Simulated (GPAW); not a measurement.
Two runs on CsI (Pm-3m).

The structure is cubic, space group Pm-3m (No. 221). Conventional cell: a = 4.567 Å, b = 4.567 Å, c = 4.567 Å, α = 90.00°, β = 90.00°, γ = 90.00°. Nearest to Cs lie 8 I at 3.95 Å. I has 8 Cs at 3.95 Å nearest. Farther neighbours and most contacts between anions are not listed.

```
Cs I
1.0
     4.56670    0.00000    0.00000
     0.00000    4.56670    0.00000
     0.00000    0.00000    4.56670
Cs I
1 1
Direct
  0.00000 0.00000 0.00000
  0.50000 0.50000 0.50000
```

The cell and positions come from the Crystallography Open Database and are kept as given unless a step says otherwise. Spin-orbit coupling is left out unless a run names it.

The first (GPAW, one-shot HSE06 on LDA, PAW, 4×4×4 mesh, static) moved the gap on the mesh from 3.53 eV to 4.76 eV.

What gap does the second give (GPAW, one-shot Hartree-Fock on LDA, PAW, 4×4×4 mesh, static)?

10.59 eV, that is +5.82 eV from the first. Without screening, exchange opens the gap far too much.

Wall times in the study that this comes from, which may hold more runs than are used here (GPAW, CsI, 2 atoms, cutoff 450 eV), all on 8 MPI ranks of Intel Xeon 6975P-C (Granite Rapids), shared host:

| run | level | k-mesh | wall time |
| --- | --- | --- | --- |
| SCF | LDA | 6×6×6 | 5.6 s |
| hybrid levels | HSE06 on LDA | 4×4×4 | 5.2 s |
| hybrid levels | Hartree-Fock on LDA | 4×4×4 | 5.1 s |

Each time is that of one step. Some steps read the files of earlier runs, which need not all be listed here.

[Paths, hosts, dates, memory and timing lines, banners, echoed tables and standing remarks are left out of the program output.]

[Logs are printed without paths, hosts, clocks, repeated set-up lines and the standing remarks that a program may print on its own settings, such as how far it seeks lower states.]

[Runs of the session that timed out or met a known fault of the program may be left out.]

[Hosts, paths, dates, database ids (printed as entryN), source tags and the programs' standing remarks are cut or masked in the printed files.]
